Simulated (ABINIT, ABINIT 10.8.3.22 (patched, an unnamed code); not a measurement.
# BN (P6_3mc): bands and cutoff in G0W0 with ABINIT

What does each rung of G0W0 on BN (P6_3mc) cost, and what does it buy?

Method: PBEsol and many-body steps on it, plane waves, in ABINIT 10.8.3.22 (patched build).

The database entry behind the starting cell has ideal inner coordinates that were not refined, so it need not match the best structure at ambient conditions.

## (1) The structure

It takes space group P6_3mc (No. 186, hexagonal). Conventional cell: a = 2.536 Å, b = 2.536 Å, c = 4.199 Å, α = 90.00°, β = 90.00°, γ = 120.00°. B has 4 N at 1.56 to 1.57 Å nearest. Nearest to N lie 4 B at 1.56 to 1.57 Å. Farther neighbours and most contacts between anions are not listed.

The cell and positions come from the Crystallography Open Database and are kept as given unless a step says otherwise. This is not the form that BN usually takes at ambient conditions.

## (2) Empty states on the mesh, 3×3×2 mesh, 49 bands

This step: ABINIT 10.8.3.22 (patched build); DFT, PBEsol, plane waves, norm-conserving pseudopotentials.

The sums over transitions need many empty states on a uniform mesh; this step solves for them.

Contents of run.abi:

```
acell 3*1.0 Angstrom
rprim 
  2.536000000002 -0.000000000000 0.000000000000
  -1.268000000000 2.196240423999 0.000000000000
  0.000000000000 0.000000000000 4.199000000000
ntypat 2
znucl 5 7
natom 4
typat 1 1 2 2
xred 
  0.666666666667 0.333333333333 0.000000000000
  0.333333333333 0.666666666667 0.500000000000
  0.666666666667 0.333333333333 0.375000000000
  0.333333333333 0.666666666667 0.875000000000
pp_dirpath "pseudos"
pseudos "B.upf, N.upf"
ecut 36
ngkpt 3 3 2
nshiftk 1
shiftk 0 0 0
kptopt 1
chksymbreak 0
iscf -2
irdden 1
istwfk *1
nband 49
nbdbuf 4
tolwfr 1e-09
nstep 60
prtvol 0
indata_prefix "in"
outdata_prefix "out"
tmpdata_prefix "tmp"
```

On the command line:

```sh
$ abinit run.abi > log
```

Numbers of over 12 decimals in the logs are rounded to 6 here.

Output:

```text
.Version 10.8.3.22 of ABINIT. v10.8.2 released Aug 2026.

 Symmetries : space group P6_3 m c (#186); Bravais hP (primitive hexag.)
[... echo of the input left out ...]
== DATASET  1 ==================================================================
-   mpi_nproc: 1, omp_nthreads: -1 (-1 if OMP is not activated)

--- !DatasetInfo
iteration_state: {dtset: 1, }
dimensions: {natom: 4, nkpt: 6, mband: 49, nsppol: 1, nspinor: 1, nspden: 1, mpw: 1677, }
cutoff_energies: {ecut:  36.0, pawecutdg:  -1.0, }
[...]
2.03670    2.03670    2.18134    2.33836    2.37426    2.37426    2.47227    2.48568
   2.48568    2.64172    2.87426    2.87426    2.87988    3.03429    3.03452    3.08974
   3.09382
 prteigrs : prtvol=0 or 1, do not print more k-points.

== END DATASET(S) ==============================================================
================================================================================

 -outvars: echo values of variables after computation  --------
            nband          49
             nkpt           6
          spgroup         186
 [... the other variables as echoed above ...]

 Calculation completed.
```

Run time: 9.1 s. Hardware: 1 MPI rank of Arm Neoverse V1, shared host; peak memory 0.06 GiB.

Numbers from this step:

- gap: 5.041 eV
- k of the valence top: 0, 0, 0
- k of the conduction bottom: 0.3333, 0.3333, 0
- least direct gap: 8.446 eV
- k points computed: 6
- lowest point of the top converged band, above the valence top: 63.4194 eV

On this mesh the gap is 5.041 eV.

The density comes from a self-consistent run that is not shown.

## (3) Screening, 3×3×2 mesh, 16 bands, screening to 62.6 eV

The RPA dielectric matrix is built and inverted for each q.

This step: RPA screening on PBEsol, plane waves, norm-conserving pseudopotentials.

run.abi, as its differences from that of step 2:

```diff
@@ -22,10 +22,11 @@
 chksymbreak 0
-iscf -2
-irdden 1
 istwfk *1
-nband 49
-nbdbuf 4
-tolwfr 1e-09
-nstep 60
-prtvol 0
+occopt 1
+irdwfk 1
+optdriver 3
+nband 16
+ecuteps 2.3
+inclvkb 2
+awtr 1
+symchi 1
 indata_prefix "in"
```

On the command line:

```sh
$ abinit run.abi > log
```

Output:

```text
.Version 10.8.3.22 of ABINIT. v10.8.2 released Aug 2026.

 Symmetries : space group P6_3 m c (#186); Bravais hP (primitive hexag.)
[... echo of the input left out ...]
== DATASET  1 ==================================================================
-   mpi_nproc: 1, omp_nthreads: -1 (-1 if OMP is not activated)

--- !DatasetInfo
iteration_state: {dtset: 1, }
dimensions: {natom: 4, nkpt: 6, mband: 16, nsppol: 1, nspinor: 1, nspden: 1, mpw: 1677, }
cutoff_energies: {ecut:  36.0, pawecutdg:  -1.0, }
electrons: {nelect:   1.60000000E+01, charge:   0.00000000E+00, occopt:   1.00000000E+00, tsmear:   1.00000000E-02, }

 SCREENING: Calculation of the susceptibility and dielectric matrices

 Based on a program developped by R.W. Godby, V. Olevano, G. Onida, and L. Reining.
 Incorporated in ABINIT by V. Olevano, G.-M. Rignanese, and M. Torrent.
.Using double precision arithmetic ; gwpc =  8

[... cell and pseudopotentials left out ...]
--------------------------------------------------------------------------------

 ==== K-mesh for the wavefunctions ====
 Number of points in the irreducible wedge :     6
[... list of points left out ...]
 Together with 12 symmetry operations and time-reversal symmetry
 yields    18 points in the full Brillouin Zone.

 ==== Q-mesh for the screening function ====
 Number of points in the irreducible wedge :     6
[... list of points left out ...]
 Together with 12 symmetry operations and time-reversal symmetry
 yields    18 points in the full Brillouin Zone.

 setmesh: FFT mesh size selected  =    18x   18x   30
          total number of points  =         9720

 vcoul_init : cutoff-mode = AUXILIARY_FUNCTION
 q-points for optical limit:   1
     1)      0.000010    0.000020    0.000030

- screening: taking advantage of time-reversal symmetry
- Maximum band index for partially occupied states nbvw = 8
- Remaining bands to be divided among processors   nbcw = 8
- Number of bands treated by each node ~8

 Number of electrons calculated from density =   16.0000; Expected =   16.0000
 average of density, n =  0.101379
 r_s =    1.3304
 omega_plasma =   30.7135 [eV]

 calculating chi0 at frequencies [eV] :
  1    0.000000E+00    0.000000E+00
  2    0.000000E+00    3.071353E+01

--------------------------------------------------------------------------------
  q-point number  1        q = ( 0.000000, 0.000000, 0.000000) [r.l.u.]
--------------------------------------------------------------------------------
[... chi0 elements left out ...]
 For q-point:  0.000010 0.000020 0.000030
  dielectric constant =   5.1347
  dielectric constant without local fields =   5.2673

  Average fulfillment of the sum rule on Im[epsilon] for q-point    1 :     24.87  [%]
[... wings left out ...]
  q-point number  2        q = ( 0.333333, 0.000000, 0.000000) [r.l.u.]
--------------------------------------------------------------------------------
[... chi0 elements left out ...]
  Average fulfillment of the sum rule on Im[epsilon] for q-point    2 :     34.48  [%]

 [... 4 further q-points ...]
```

Run time: 2.2 s. Hardware: 1 MPI rank; peak memory 0.08 GiB.

This step gave:

| Quantity | Value |
| --- | --- |
| ε∞ with local fields, on this mesh, along the program's q direction | 5.135 |
| the same without local fields | 5.267 |
| plasma frequency | 30.71 eV |
| plane waves in the screening matrix | 23 |

Local fields lower ε∞ by 3 %. On a Γ-centred mesh this coarse the value itself is usually too large, while a short band sum pulls it down.

## (4) 16 bands, 62.6 eV

The self-energy is evaluated for the states that the input lists, and the levels follow from it, in one-shot runs by the linearised quasiparticle equation.

This step: G0W0 on PBEsol, plane waves, norm-conserving pseudopotentials.

run.abi, as its differences from that of step 3:

```diff
@@ -25,8 +25,17 @@
 irdwfk 1
-optdriver 3
+optdriver 4
 nband 16
+gwcalctyp 0
+ecutsigx 36
+symsigma 1
+nkptgw 2
+kptgw 
+  0.0000000000 0.0000000000 0.0000000000
+  0.3333333333 0.3333333333 0.0000000000
+bdgw 
+  7 10
+  7 11
 ecuteps 2.3
-inclvkb 2
-awtr 1
-symchi 1
+irdscr 1
+ppmodel 1
 indata_prefix "in"
```

On the command line:

```sh
$ abinit run.abi > log
```

Output:

```text
.Version 10.8.3.22 of ABINIT. v10.8.2 released Aug 2026.

 Symmetries : space group P6_3 m c (#186); Bravais hP (primitive hexag.)
[... echo of the input left out ...]
== DATASET  1 ==================================================================
-   mpi_nproc: 1, omp_nthreads: -1 (-1 if OMP is not activated)

--- !DatasetInfo
iteration_state: {dtset: 1, }
dimensions: {natom: 4, nkpt: 6, mband: 16, nsppol: 1, nspinor: 1, nspden: 1, mpw: 1677, }
cutoff_energies: {ecut:  36.0, pawecutdg:  -1.0, }
electrons: {nelect:   1.60000000E+01, charge:   0.00000000E+00, occopt:   1.00000000E+00, tsmear:   1.00000000E-02, }

 SIGMA: Calculation of the GW corrections

 Based on a program developped by R.W. Godby, V. Olevano, G. Onida, and L. Reining.
 Incorporated in ABINIT by V. Olevano, G.-M. Rignanese, and M. Torrent.
.Using double precision arithmetic ; gwpc =  8

[... cell and pseudopotentials left out ...]
--------------------------------------------------------------------------------

 ==== K-mesh for the wavefunctions ====
 Number of points in the irreducible wedge :     6
[... list of points left out ...]
 Together with 12 symmetry operations and time-reversal symmetry
 yields    18 points in the full Brillouin Zone.

 ==== Q-mesh for screening function ====
 Number of points in the irreducible wedge :     6
[... list of points left out ...]
 Together with 12 symmetry operations and time-reversal symmetry
 yields    18 points in the full Brillouin Zone.

 vcoul_init : cutoff-mode = AUXILIARY_FUNCTION
 q-points for optical limit:   1
     1)      0.000010    0.000020    0.000030
 setmesh: FFT mesh size selected  =    27x   27x   48
          total number of points  =        34992

 Number of electrons calculated from density =   16.0000; Expected =   16.0000
 average of density, n =  0.101379
 r_s =    1.3304
 omega_plasma =   30.7135 [eV]

 === KS Band Gaps ===
  >>>> For spin  1
   Minimum direct gap =   8.4459 [eV], located at k-point      :   0.0000  0.0000  0.0000
   Fundamental gap    =   5.0411 [eV], Top of valence bands at :   0.0000  0.0000  0.0000
                                       Bottom of conduction at :   0.3333  0.3333  0.0000
 SIGMA fundamental parameters:
 PLASMON POLE MODEL  1
 number of plane-waves for SigmaX                 1677
 number of plane-waves for SigmaC and W             23
 number of plane-waves for wavefunctions          1677
 number of bands                                    16
 number of independent spin polarizations            1
 number of spinorial components                      1
 number of k-points in IBZ                           6
 number of q-points in IBZ                           6
 number of symmetry operations                      12
 number of k-points in BZ                           18
 number of q-points in BZ                           18
 number of frequencies for dSigma/dE                 9
 frequency step for dSigma/dE [eV]                0.25
 number of omega for Sigma on real axis              0
 max omega for Sigma on real axis  [eV]           0.00
 zcut for avoiding poles [eV]                     0.10

 EPSILON^-1 parameters (SCR file):
 dimension of the eps^-1 matrix on file             23
 dimension of the eps^-1 matrix used                23
 number of plane-waves for wavefunctions          1677
 number of bands                                    16
 number of q-points in IBZ                           6
 number of frequencies                               2
 number of real frequencies                          1
 number of imag frequencies                          1

 matrix elements of self-energy operator (all in [eV])

 Perturbative Calculation

--- !SelfEnergy_ee
iteration_state: {dtset: 1, }
kpoint     : [   0.000,    0.000,    0.000, ]
spin       : 1
KS_gap     :    8.446
QP_gap     :   11.043
Delta_QP_KS:    2.597
data: !SigmaeeData |
     Band     E0 <VxcDFT>   SigX SigC(E0)      Z dSigC/dE  Sig(E)    E-E0       E
        7   8.522 -18.525 -22.211   4.139   0.843  -0.186 -18.143   0.382   8.904
        8   8.522 -18.525 -22.211   4.139   0.843  -0.186 -18.143   0.382   8.904
        9  16.968 -13.576  -6.745  -3.368   0.860  -0.163 -10.597   2.979  19.947
       10  16.968 -13.576  -6.745  -3.368   0.860  -0.163 -10.597   2.979  19.947

--- !SelfEnergy_ee
iteration_state: {dtset: 1, }
kpoint     : [   0.333,    0.333,    0.000, ]
spin       : 1
KS_gap     :   10.530
QP_gap     :   13.066
Delta_QP_KS:    2.536
data: !SigmaeeData |
     Band     E0 <VxcDFT>   SigX SigC(E0)      Z dSigC/dE  Sig(E)    E-E0       E
        7   3.033 -16.107 -21.018   4.686   0.820  -0.220 -16.291  -0.184   2.849
        8   3.033 -16.108 -21.018   4.686   0.820  -0.220 -16.291  -0.184   2.849
        9  13.563 -12.056  -6.379  -2.980   0.872  -0.147  -9.704   2.352  15.915
       10  22.069 -15.753  -7.525  -4.170   0.833  -0.201 -12.372   3.380  25.449
       11  22.069 -15.753  -7.525  -4.170   0.833  -0.201 -12.373   3.381  25.449

== END DATASET(S) ==============================================================
================================================================================

 -outvars: echo values of variables after computation  --------
           etotal      0.0000000000E+00
            nband          16
             nkpt           6
          spgroup         186
 [... the other variables as echoed above ...]

 Calculation completed.
```

Run time: 2 s. Hardware: 1 MPI rank; peak memory 0.09 GiB.

This step gave:

| Property | Result |
| --- | --- |
| G0W0 gap on the points computed | 7.011 eV |
| starting gap on the mesh | 5.041 eV |
| k of the valence top | 0, 0, 0 |
| k of the conduction bottom | 0.3333, 0.3333, 0 |
| Z at the valence top | 0.843 |
| Z at the conduction bottom | 0.872 |
| least direct G0W0 gap on the computed points | 11.04 eV |

The gap on the mesh goes from 5.04 eV to 7.01 eV, a correction of +1.97 eV.

## (5) Screening, 3×3×2 mesh, 23 bands, screening to 114.3 eV

This step: RPA screening on PBEsol, plane waves, norm-conserving pseudopotentials.

run.abi, as its differences from that of step 4:

```diff
@@ -25,17 +25,8 @@
 irdwfk 1
-optdriver 4
-nband 16
-gwcalctyp 0
-ecutsigx 36
-symsigma 1
-nkptgw 2
-kptgw 
-  0.0000000000 0.0000000000 0.0000000000
-  0.3333333333 0.3333333333 0.0000000000
-bdgw 
-  7 10
-  7 11
-ecuteps 2.3
-irdscr 1
-ppmodel 1
+optdriver 3
+nband 23
+ecuteps 4.2
+inclvkb 2
+awtr 1
+symchi 1
 indata_prefix "in"
```

On the command line:

```sh
$ abinit run.abi > log
```

Output:

```text
.Version 10.8.3.22 of ABINIT. v10.8.2 released Aug 2026.

 Symmetries : space group P6_3 m c (#186); Bravais hP (primitive hexag.)
[... echo of the input left out ...]
== DATASET  1 ==================================================================
-   mpi_nproc: 1, omp_nthreads: -1 (-1 if OMP is not activated)

--- !DatasetInfo
iteration_state: {dtset: 1, }
dimensions: {natom: 4, nkpt: 6, mband: 23, nsppol: 1, nspinor: 1, nspden: 1, mpw: 1677, }
cutoff_energies: {ecut:  36.0, pawecutdg:  -1.0, }
electrons: {nelect:   1.60000000E+01, charge:   0.00000000E+00, occopt:   1.00000000E+00, tsmear:   1.00000000E-02, }

 SCREENING: Calculation of the susceptibility and dielectric matrices

 Based on a program developped by R.W. Godby, V. Olevano, G. Onida, and L. Reining.
 Incorporated in ABINIT by V. Olevano, G.-M. Rignanese, and M. Torrent.
.Using double precision arithmetic ; gwpc =  8

[... cell and pseudopotentials left out ...]
--------------------------------------------------------------------------------

 ==== K-mesh for the wavefunctions ====
 Number of points in the irreducible wedge :     6
[... list of points left out ...]
 Together with 12 symmetry operations and time-reversal symmetry
 yields    18 points in the full Brillouin Zone.

 ==== Q-mesh for the screening function ====
 Number of points in the irreducible wedge :     6
[... list of points left out ...]
 Together with 12 symmetry operations and time-reversal symmetry
 yields    18 points in the full Brillouin Zone.

 setmesh: FFT mesh size selected  =    15x   15x   30
          total number of points  =         6750

 vcoul_init : cutoff-mode = AUXILIARY_FUNCTION
 q-points for optical limit:   1
     1)      0.000010    0.000020    0.000030

- screening: taking advantage of time-reversal symmetry
- Maximum band index for partially occupied states nbvw = 8
- Remaining bands to be divided among processors   nbcw = 15
- Number of bands treated by each node ~15

 Number of electrons calculated from density =   16.0000; Expected =   16.0000
 average of density, n =  0.101379
 r_s =    1.3304
 omega_plasma =   30.7135 [eV]

 calculating chi0 at frequencies [eV] :
  1    0.000000E+00    0.000000E+00
  2    0.000000E+00    3.071353E+01

--------------------------------------------------------------------------------
  q-point number  1        q = ( 0.000000, 0.000000, 0.000000) [r.l.u.]
--------------------------------------------------------------------------------
[... chi0 elements left out ...]
 For q-point:  0.000010 0.000020 0.000030
  dielectric constant =   5.1957
  dielectric constant without local fields =   5.4719

  Average fulfillment of the sum rule on Im[epsilon] for q-point    1 :     36.85  [%]
[... wings left out ...]
  q-point number  2        q = ( 0.333333, 0.000000, 0.000000) [r.l.u.]
--------------------------------------------------------------------------------
[... chi0 elements left out ...]
  Average fulfillment of the sum rule on Im[epsilon] for q-point    2 :     49.72  [%]

 [... 4 further q-points ...]
```

The job ended after 2.5 s (1 MPI rank; peak memory 0.08 GiB).

Numbers from this step:

```
ε∞ with local fields, on this mesh, along the program's q direction : 5.196
the same without local fields                                       : 5.472
plasma frequency                                                    : 30.71 eV
plane waves in the screening matrix                                 : 67
```

(Part 1 of 2 ends here.)

[Paths, hosts, dates, memory and timing lines, banners, echoed tables and standing remarks are left out of the program output.]

[Logs are printed without paths, hosts, clocks, repeated set-up lines and the standing remarks that a program may print on its own settings, such as how far it seeks lower states.]

[Runs of the session that timed out or met a known fault of the program may be left out.]

[Hosts, paths, dates, database ids (printed as entryN), source tags and the programs' standing remarks are cut or masked in the printed files.]

[G0W0 gaps are taken among the corrected bands and points alone; a level outside them can change the order at an edge.]

[Where the unnamed code stands beside ABINIT at settings called matched, ABINIT's density can come from a denser mesh and the files from another edition; pairs whose starting gaps differed by over 0.03 eV were left out, so agreement reads better than it is.]
